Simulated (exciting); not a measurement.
Consider KAsF6, space group R-3.

```
As K F
1.0
     3.67400    2.12118    2.42467
    -3.67400    2.12118    2.42467
     0.00000   -4.24237    2.42467
As K F
1 1 6
Direct
  0.00000 0.00000 0.00000
  0.50000 0.50000 0.50000
  0.77460 0.07840 0.73270
  0.07840 0.73270 0.77460
  0.73270 0.77460 0.07840
  0.22540 0.92160 0.26730
  0.92160 0.26730 0.22540
  0.26730 0.22540 0.92160
```

Absorber: atom 3, with 1 As at 1.71 Å (terminal, site symmetry 1). Method: exciting, all-electron LAPW+lo, LDA, exchange and screened direct term (singlet BSE), 3×3×3 shifted k points, 44 conduction bands, |G+q| up to 3 bohr⁻¹, full RPA screening with nempty = 76, Lorentzian half width 0.45 eV.

Predict the F K near-edge structure at this level.

Bound core exciton? Yes on this mesh: the first bright state (over 5 % of the brightest) lies at -4.22 eV from the Kohn–Sham onset and at -4.48 eV from the lowest bare transition of its own mesh; weaker or dark states reach down to -4.27 eV. Maxima (height): -4.2 eV (0.84), 1.5 eV (1.00), 2.8 eV (0.53), 6.4 eV (0.29) and 16.3 eV (0.15).

Energy from the Kohn–Sham onset, core level to the lowest empty state found on the meshes used; Im ε in relative units:

| E (eV) | Im ε |
| --- | --- |
| -7.5 | 0.02 |
| -7.0 | 0.03 |
| -6.5 | 0.04 |
| -6.0 | 0.06 |
| -5.5 | 0.10 |
| -5.0 | 0.22 |
| -4.5 | 0.61 |
| -4.0 | 0.69 |
| -3.5 | 0.25 |
| -3.0 | 0.12 |
| -2.5 | 0.08 |
| -2.0 | 0.07 |
| -1.5 | 0.07 |
| -1.0 | 0.11 |
| -0.5 | 0.12 |
| 0.0 | 0.13 |
| 0.5 | 0.22 |
| 1.0 | 0.51 |
| 1.5 | 0.99 |
| 2.0 | 0.65 |
| 2.5 | 0.52 |
| 3.0 | 0.52 |
| 3.5 | 0.42 |
| 4.0 | 0.33 |
| 4.5 | 0.26 |
| 5.0 | 0.22 |
| 5.5 | 0.22 |
| 6.0 | 0.27 |
| 6.5 | 0.29 |
| 7.0 | 0.25 |
| 7.5 | 0.20 |
| 8.0 | 0.20 |
| 8.5 | 0.18 |
| 9.0 | 0.17 |
| 9.5 | 0.16 |
| 10.0 | 0.14 |
| 10.5 | 0.11 |
| 11.0 | 0.11 |
| 11.5 | 0.11 |
| 12.0 | 0.11 |
| 12.5 | 0.10 |
| 13.0 | 0.11 |
| 13.5 | 0.12 |
| 14.0 | 0.14 |
| 14.5 | 0.14 |
| 15.0 | 0.14 |
| 15.5 | 0.14 |
| 16.0 | 0.15 |
| 16.5 | 0.15 |
| 17.0 | 0.13 |
| 17.5 | 0.11 |
| 18.0 | 0.10 |
| 18.5 | 0.11 |
| 19.0 | 0.11 |
| 19.5 | 0.12 |
| 20.0 | 0.12 |
| 20.5 | 0.11 |
| 21.0 | 0.09 |
| 21.5 | 0.08 |

With 27 k points the binding energies are rough, and fine structure above the first lines is partly noise of the mesh. The kernel cutoff is low for a compact core orbital, so the effect of exchange is a lower bound. The zero comes from the unshifted 3×3×3 ground-state mesh; it is exact only where the band minimum lies on that mesh. The structure is a published determination, not relaxed.

Measured cost of this study's runs, whether or not they are used above (exciting, LDA, LAPW, KAsF6, 8 atoms, k-mesh 3×3×3), all on 4 MPI ranks of Arm Neoverse V1, shared host:

| run | empty bands | runs | wall time |
| --- | --- | --- | --- |
| SCF | – | 2 | 3.4 to 8.2 min each |
| core-level BSE | 44 | 1 | 22 min |

Each time is that of one step. Some steps read the files of earlier runs, which need not all be listed here.

[Banner, clock and machine lines of the logs are left out without a mark of their own.]

[Logs are printed without paths, hosts, clocks, repeated set-up lines and the standing remarks that a program may print on its own settings, such as how far it seeks lower states.]

[Hosts, paths, dates, database ids (printed as entryN), source tags and the programs' standing remarks are cut or masked in the printed files.]
